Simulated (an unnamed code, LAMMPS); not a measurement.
# Squeezing and shearing 48Ga2O3-52ZnO (mol %) with crystalline order left by the classical run (93 atoms)

How stiff is 48Ga2O3-52ZnO (mol %) with crystalline order left by the classical run (93 atoms), and how do its levels respond to strain?

Calculated with the unnamed code; Kohn-Sham DFT, PBE, PAW (set soft_2), plane waves.

### Step 1. Set-up

The cell holds 93 atoms: 26 Ga, 14 Zn and 53 O. Its edges and angles: a = 10.019 Å, b = 10.019 Å, c = 10.019 Å, α = 90.0°, β = 90.0°, γ = 90.0°. 93 atoms (26 Fe, 14 Zn, 53 O) placed at random at 4.69 g/cm³, melted at 5000 K for 10 ps at fixed volume with the Morse and Coulomb pair potential with partial charges (Pedone, Malavasi, Menziani, Cormack and Segre, J. Phys. Chem. B 110, 11780 (2006)). Quenched from 5000 K to 300 K at 20 K/ps and fixed volume, held 10 ps at zero pressure, then minimised at fixed cell. Then Fe was replaced by Ga and the cell scaled by 1.005 (the potential has no terms for the new elements, so the cell is a start for a DFT relaxation).

Limits known from the start: The quench rate of 20 K/ps far exceeds what a furnace or splat quench reaches, so expect more defects and frozen-in strain than in a real sample. The network of bonds at the start is that of the classical potential that made the cell, and needn't be the one that DFT or experiment would give. Only the Γ point is sampled.

### Step 2. Single point at the start

A single point comes first, to see the forces before anything moves.

input.yaml

```yaml
crystal:
  lattice:
    - [10.01908, 0.0, 0.0]
    - [0.0, 10.01908, 0.0]
    - [0.0, 0.0, 10.01908]
  atoms:
    - { symbol: Ga, position: [0.46949, 0.22892, 0.96922] }
    - { symbol: Ga, position: [0.46245, 0.41015, 0.71366] }
    - { symbol: Ga, position: [0.65089, 0.05176, 0.40032] }
    - { symbol: Ga, position: [0.88898, 0.77662, 0.51971] }
    - { symbol: Ga, position: [0.12448, 0.96678, 0.51909] }
    - { symbol: Ga, position: [0.39433, 0.85584, 0.45417] }
    - { symbol: Ga, position: [0.20056, 0.0318, 0.07425] }
    - { symbol: Ga, position: [0.05606, 0.26724, 0.35473] }
    - { symbol: Ga, position: [0.39697, 0.6763, 0.7062] }
    - { symbol: Ga, position: [0.46077, 0.05325, 0.20096] }
    - { symbol: Ga, position: [0.93202, 0.00891, 0.30411] }
    - { symbol: Ga, position: [0.58387, 0.33478, 0.44693] }
    - { symbol: Ga, position: [0.83606, 0.8721, 0.81901] }
    - { symbol: Ga, position: [0.02032, 0.2519, 0.05462] }
    - { symbol: Ga, position: [0.58098, 0.14472, 0.69947] }
    - { symbol: Ga, position: [0.33686, 0.17036, 0.48109] }
    - { symbol: Ga, position: [0.70416, 0.5703, 0.71493] }
    - { symbol: Ga, position: [0.87482, 0.19828, 0.57037] }
    - { symbol: Ga, position: [0.11145, 0.76339, 0.74359] }
    - { symbol: Ga, position: [0.27979, 0.52521, 0.42116] }
    - { symbol: Ga, position: [0.33964, 0.9806, 0.73702] }
    - { symbol: Ga, position: [0.05871, 0.07228, 0.80108] }
    - { symbol: Ga, position: [0.7639, 0.72119, 0.1916] }
    - { symbol: Ga, position: [0.62345, 0.86681, 0.63285] }
    - { symbol: Ga, position: [0.73818, 0.31817, 0.16389] }
    - { symbol: Ga, position: [0.80866, 0.31986, 0.86377] }
    - { symbol: Zn, position: [0.78079, 0.03317, 0.05786] }
    - { symbol: Zn, position: [0.12697, 0.73849, 0.28757] }
    - { symbol: Zn, position: [0.89862, 0.49631, 0.36039] }
    - { symbol: Zn, position: [0.07694, 0.51109, 0.15591] }
    - { symbol: Zn, position: [0.57341, 0.52687, 0.0185] }
    - { symbol: Zn, position: [0.26071, 0.78348, 0.98719] }
    - { symbol: Zn, position: [0.23349, 0.47566, 0.93171] }
    - { symbol: Zn, position: [0.55023, 0.92635, 0.94071] }
    - { symbol: Zn, position: [0.44321, 0.76038, 0.2062] }
    - { symbol: Zn, position: [0.60982, 0.58197, 0.39114] }
    - { symbol: Zn, position: [0.01224, 0.4761, 0.64224] }
    - { symbol: Zn, position: [0.96274, 0.82456, 0.05017] }
    - { symbol: Zn, position: [0.37927, 0.36054, 0.20882] }
    - { symbol: Zn, position: [0.91316, 0.56472, 0.94615] }
    - { symbol: O, position: [0.93421, 0.64695, 0.13537] }
    - { symbol: O, position: [0.2708, 0.50528, 0.12341] }
    - { symbol: O, position: [0.62955, 0.29159, 0.80988] }
    - { symbol: O, position: [0.47422, 0.83698, 0.77971] }
    - { symbol: O, position: [0.53961, 0.57078, 0.81366] }
    - { symbol: O, position: [0.7626, 0.74495, 0.68187] }
    - { symbol: O, position: [0.44667, 0.09177, 0.83739] }
    - { symbol: O, position: [0.02657, 0.66339, 0.60598] }
    - { symbol: O, position: [0.83716, 0.89724, 0.19286] }
    - { symbol: O, position: [0.44846, 0.26244, 0.59938] }
    - { symbol: O, position: [0.37031, 0.36068, 0.86931] }
    - { symbol: O, position: [0.59308, 0.64823, 0.18017] }
    - { symbol: O, position: [0.33505, 0.17071, 0.1266] }
    - { symbol: O, position: [0.10019, 0.5517, 0.34973] }
    - { symbol: O, position: [0.7159, 0.8173, 0.96916] }
    - { symbol: O, position: [0.53307, 0.91214, 0.31481] }
    - { symbol: O, position: [0.24966, 0.65531, 0.84203] }
    - { symbol: O, position: [0.39158, 0.90108, 0.07669] }
    - { symbol: O, position: [0.93638, 0.98719, 0.93946] }
    - { symbol: O, position: [0.95263, 0.36026, 0.50089] }
    - { symbol: O, position: [0.76292, 0.93129, 0.48943] }
    - { symbol: O, position: [0.96716, 0.35715, 0.21584] }
    - { symbol: O, position: [0.00022, 0.11, 0.45887] }
    - { symbol: O, position: [0.26173, 0.83281, 0.61067] }
    - { symbol: O, position: [0.54567, 0.34532, 0.10239] }
    - { symbol: O, position: [0.77994, 0.13917, 0.2861] }
    - { symbol: O, position: [0.70085, 0.0014, 0.75443] }
    - { symbol: O, position: [0.92428, 0.20362, 0.74771] }
    - { symbol: O, position: [0.13834, 0.85186, 0.12542] }
    - { symbol: O, position: [0.48732, 0.00051, 0.57158] }
    - { symbol: O, position: [0.97319, 0.73362, 0.87316] }
    - { symbol: O, position: [0.79385, 0.66704, 0.38976] }
    - { symbol: O, position: [0.19958, 0.92091, 0.85648] }
    - { symbol: O, position: [0.27868, 0.00661, 0.39255] }
    - { symbol: O, position: [0.50357, 0.17555, 0.34982] }
    - { symbol: O, position: [0.83575, 0.21945, 0.02284] }
    - { symbol: O, position: [0.32389, 0.52532, 0.61202] }
    - { symbol: O, position: [0.59307, 0.07927, 0.06499] }
    [... 9 atom lines left out ...]
    - { symbol: O, position: [0.06201, 0.11507, 0.1989] }
    - { symbol: O, position: [0.99411, 0.92507, 0.67294] }
    - { symbol: O, position: [0.75811, 0.46664, 0.00562] }
    - { symbol: O, position: [0.62094, 0.46988, 0.58326] }
    - { symbol: O, position: [0.14054, 0.16197, 0.94283] }
    - { symbol: O, position: [0.69467, 0.1904, 0.54281] }
kpoints:
  mp_grid: { grid: [1, 1, 1] }
hamiltonian:
  xc: pbe
scf:
  occupations: { method: fixed }
output:
  forces: true
```

On the command line:

```bash
$ dft run input.yaml --threads 4 --pin off --max-ram 12288MiB --backend cpu --events-out ev --progress --plain --runs-dir out
```

Numbers of over 12 decimals in the logs are rounded to 6 here.

What it wrote:

```text
Engine: dft, x86_64-unknown-linux-gnu
Pseudopotentials: kind: paw
Pseudopotential: Ga, paw, valence charge 13, recommended cutoff 420 eV (normal), Ga.paw
Pseudopotential: Zn, paw, valence charge 12, recommended cutoff 420 eV (normal), Zn.paw
Pseudopotential: O, paw, valence charge 6, recommended cutoff 420 eV (normal), O.paw
Functional definition: PBE
  parameter kappa = 0.804
  parameter beta = 0.066725
  exchange = pbe_x(kappa = kappa, mu = beta*pi^2/3)
  correlation = pbe_c(beta = beta)
Crystal: 93 atoms, lattice volume = 1005.735 Å³
Basis set: ecut = 420 eV, 19597 PW (Γ), exchange–correlation on 144×144×144 points (8 copies of the dense FFT grid, shifted against one another)
Bands: 505, of which v1, the nominal top of the filled ones, is band 412 counted from 1 (411 counted from 0)
Symmetry: 1 space group operations
Space group: P1 (ITA 1), of the structure as read, at distance tolerance 1.0e-4 Å
k-points: 1
Non-local potential: Ga, projectors of the file, l = 0: 2, l = 1: 2, l = 2: 3, l = 3: 1
Non-local potential: Zn, projectors of the file, l = 0: 2, l = 1: 2, l = 2: 3, l = 3: 1
Non-local potential: O, projectors of the file, l = 0: 2, l = 1: 2, l = 2: 1
PAW form: soft (Blöchl's): semilocal exchange-correlation on the pseudo side does not see the compensation charge
PAW one-centre angular grid: Ga, 590 points (default); XC on 64 Gauss nodes
PAW one-centre angular grid: Zn, 590 points (default); XC on 64 Gauss nodes
PAW one-centre angular grid: O, 110 points (default); XC on 64 Gauss nodes
Initial density: superposition of atomic densities (neutral atoms: chi_scale 0, normalization atom), corrected by the library's trained network
Initial wavefunctions: pseudopotential atomic-orbital guess
Functional: x = pbe(κ = 0.804, μ = 0.219515), c = pbe(β = 0.066725)
SCF iter   1: F=—  HF=-174909.463755 eV  |F-HF|=—  |Δ(HF+E_count)|=         —  Δρ=2.87e-3  dr2=1.42e-1  ethr=1.77e-3  ⟨swp⟩=5.0  Hψ=1502  notcnv=0  defer=91
preconditioner: auto → Resta (q_TF=auto, 2.639 Å⁻¹)  ε∞=5.4  [insulator: Δε(μ)=0.897 eV  Ē_g=15.982 eV  n_scr=304 (ndim 8)  ℏωp=33.6 eV  f_vac=0.043  ε∞_Penn≈5.4]
SCF iter   2: F=—  HF=-174909.456266 eV  |F-HF|=—  |Δ(HF+E_count)|=   7.49e-3  Δρ=1.51e-3  dr2=3.67e-2  ethr=1.73e-5  ⟨swp⟩=2.0  Hψ=960  notcnv=0  defer=91
SCF iter   3: F=—  HF=-174909.452260 eV  |F-HF|=—  |Δ(HF+E_count)|=   4.01e-3  Δρ=7.33e-4  dr2=1.22e-2  ethr=4.45e-6  ⟨swp⟩=3.0  Hψ=790  notcnv=0  defer=91
SCF iter   4: F=—  HF=-174909.450152 eV  |F-HF|=—  |Δ(HF+E_count)|=   2.11e-3  Δρ=2.98e-4  dr2=8.95e-4  ethr=1.49e-6  ⟨swp⟩=3.0  Hψ=782  notcnv=0  defer=91
SCF iter   5: F=—  HF=-174909.450221 eV  |F-HF|=—  |Δ(HF+E_count)|=   6.92e-5  Δρ=1.68e-4  dr2=2.81e-4  ethr=1.09e-7  ⟨swp⟩=2.0  Hψ=780  notcnv=0  defer=90
SCF iter   6: F=—  HF=-174909.450275 eV  |F-HF|=—  |Δ(HF+E_count)|=   5.40e-5  Δρ=5.51e-5  dr2=3.51e-5  ethr=3.42e-8  ⟨swp⟩=2.0  Hψ=780  notcnv=0  defer=86
SCF iter   7: F=—  HF=-174909.451411 eV  |F-HF|=—  |Δ(HF+E_count)|=   1.14e-3  Δρ=3.60e-5  dr2=1.34e-5  ethr=4.26e-9  ⟨swp⟩=2.0  Hψ=915  notcnv=0  defer=86
SCF iter   8: F=—  HF=-174909.451416 eV  |F-HF|=—  |Δ(HF+E_count)|=   4.63e-6  Δρ=1.19e-5  dr2=2.31e-6  ethr=1.62e-9  ⟨swp⟩=2.0  Hψ=795  notcnv=0  defer=86
SCF iter   9: F=—  HF=-174909.451418 eV  |F-HF|=—  |Δ(HF+E_count)|=   2.91e-6  Δρ=1.11e-5  dr2=1.02e-6  ethr=2.80e-10  ⟨swp⟩=2.0  Hψ=831  notcnv=0  defer=86
SCF iter  10: F=—  HF=-174909.451418 eV  |F-HF|=—  |Δ(HF+E_count)|=   2.11e-8  Δρ=4.18e-6  dr2=1.83e-7  ethr=1.23e-10  ⟨swp⟩=2.0  Hψ=831  notcnv=0  defer=86
SCF iter  11: F=-174909.451419 eV  HF=-174909.451419 eV  |F-HF|=2.74e-8  |Δ(HF+E_count)|=   1.08e-7  Δρ=1.74e-6  dr2=3.76e-8  ethr=1.21e-11  ⟨swp⟩=4.0  Hψ=1596  notcnv=0
SCF 1 converged in 11 iterations: F = -174909.451419 eV  dr2 = 3.76e-8
  greatest PAW one-centre occupation: 0.998 electrons in one spin orbital (limit 2), on the Ga atom at site 23 (counted from 0), in its partial waves of l = 2
SCF converged after 11 iterations
Free energy (F): -174909.451419 eV
Harris-Foulkes:  -174909.451419 eV  (|F-HF|=2.74e-8)
Internal energy: -174909.451419 eV  (E = F + TS)
E sigma→0 (E₀):  -174909.451419 eV
Fermi energy:    8.617481 eV
--- Per-component energies (eV) ---
  E_band       = -107.633678
  E_kinetic    = 14148.923662
  E_local      = -89689.026486  (includes V_loc(G=0)·N_el)
  E_nonlocal   = 22491.849623
  E_hartree    = 39392.360454
  E_xc         = -7565.967709
  E_vxc        = -7160.179072  (∫ρ·V_xc dr)
  E_paw        = -86000.322068  (= ΣΔE_a)
  E_vpaw       = -18684.034333  (= ΣTr[D̂ρ^β])
  E_aug_tail   = 0.121625  (compensation charges beyond the density's cutoff)
  E_ewald      = -67687.390520
  E_smearing   = -0.000000  (= −TS)
  E_closure    = -0.000000  (closes the sum)
  Σ components = -174909.451419   (vs F -174909.451419, Δ=0.00e0)
--- Forces (eV/Å), atoms counted from 1 ---
  atom   1  Ga     0.16807083    -0.16710263    -0.42013736
  atom   2  Ga    -0.08171058     0.43478297     0.13159164
  atom   3  Ga     0.28178722    -0.33997420    -0.07570893
  atom   4  Ga    -0.39796577     0.29573555    -0.01641559
  atom   5  Ga     1.24521852     0.27817649     0.90522317
  atom   6  Ga     0.09877682     0.69151869     0.81386648
  atom   7  Ga    -0.21949652     0.33583768     0.42437779
  atom   8  Ga     0.70747346    -0.57275776     0.21087279
  atom   9  Ga     0.20426039     0.93675053    -0.15231198
  atom  10  Ga     0.60805883    -0.55346889    -0.06014705
  atom  11  Ga    -0.47653936     0.54886945     0.09187651
  atom  12  Ga     0.07969959    -0.60169793     0.56837010
  atom  13  Ga    -0.49790601     0.04532385     0.93727424
  atom  14  Ga    -0.00319767     0.07092778     0.11345499
[...]
atom  92  O      0.25011615     0.08328562     0.65397007
  atom  93  O     -0.28514279     0.39589047    -0.32126428
  max |Σ_I F_I| component: 1.19e-5 eV/Å
```

Run time: 21 s. Hardware: 4 threads of Intel Xeon at 2.80GHz (Skylake/Cascade Lake), shared host; peak memory 1.7 GiB.

Reading the cycles: dr2 is the Hartree energy of the density residual (eV), the measure of convergence; HF is the Harris–Foulkes estimate of the energy, which meets the free energy F at convergence.

The r.m.s. force at the start is 0.42 eV/Å.

(Continued in part 2 of 4.)

[Logs are printed without paths, hosts, clocks, repeated set-up lines and the standing remarks that a program may print on its own settings, such as how far it seeks lower states.]

[Hosts, paths, dates, database ids (printed as entryN), source tags and the programs' standing remarks are cut or masked in the printed files.]
